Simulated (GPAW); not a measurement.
# The Se K excitation threshold of MoSe2 (R3m) under uniform strain

For each volume the threshold was computed as E(hole) − E(ground) plus the lowest empty eigenvalue of the hole cell (GPAW, LDA, 9-atom cell, total energies on 4×4×3 k points, the eigenvalue on 5×5×4, hole spin-paired). The values are raw; only their change is used. The threshold is the spectrum's zero, where absorption may be weak, not the visible edge.

| volume | ln(V/V₀) | threshold (eV) |
| --- | --- | --- |
| V × 0.94 | -0.06188 | 12671.734 |
| V × 0.97 | -0.03046 | 12671.675 |
| V × 1 | +0.00000 | ? |
| V × 1.03 | +0.02956 | 12671.561 |
| V × 1.06 | +0.05827 | 12671.505 |

Fit a straight line in ln(V/V₀), give its slope, and predict the threshold at V × 1.

The means of the given rows are x̄ = -0.00113 and Ē = 12671.619 eV. Σ(x − x̄)(E − Ē) = -0.01718 and Σ(x − x̄)² = 0.009021, so the slope is -1.90 eV, and the line passes the given rows within 0.001 eV. At x = +0.00000 it gives 12671.619 + (-1.90) × (+0.00113) = 12671.617 eV. The run gives 12671.618 eV, a miss of -0.001 eV over a total move of -0.229 eV. The slope is the clamped-ion volume deformation potential of the lowest empty level of the hole cell on this mesh (the hole may pull it below the band edge) against the Se 1s level, with the hole's relaxation included: the threshold falls by 0.019 eV for 1 % of expansion. The charged cell's image error also scales with the cell's size and isn't taken out.

Measured cost of this study's runs, whether or not they are used above (GPAW, LDA, MoSe2, cutoff 430 eV), all on 4 MPI ranks of Arm Neoverse V2, shared host:

| run | atoms | k-mesh | spectrum's k-mesh | empty bands | core hole | wall time |
| --- | --- | --- | --- | --- | --- | --- |
| SCF | 3 | 9×9×9 | – | – | – | 78 s |
| core-level spectrum | 9 | 4×4×3 | 5×5×4 | 126 | FCH | 2.6 min |
| core-level spectrum | 9 | 4×4×3 | 5×5×4 | 120 | FCH | 2.3 min |
| core-level spectrum | 9 | 4×4×3 | 5×5×4 | 123 | FCH | 2.4 min |
| core-level spectrum | 9 | 4×4×3 | 5×5×4 | 129 | FCH | 2.7 min |
| core-level spectrum | 9 | 4×4×3 | 5×5×4 | 133 | FCH | 2.8 min |

[Hosts, paths, dates, database ids (printed as entryN), source tags and the programs' standing remarks are cut or masked in the printed files.]

[Lists of maxima count a maximum above −3 eV only where it reaches 4 % of the highest in the window and stands out from its surroundings by 2 % of it (1.5 % where it reaches 55 %); shoulders and weaker maxima are passed over, and of the rest the first, up to two pre-edge ones and the few strongest are named.]
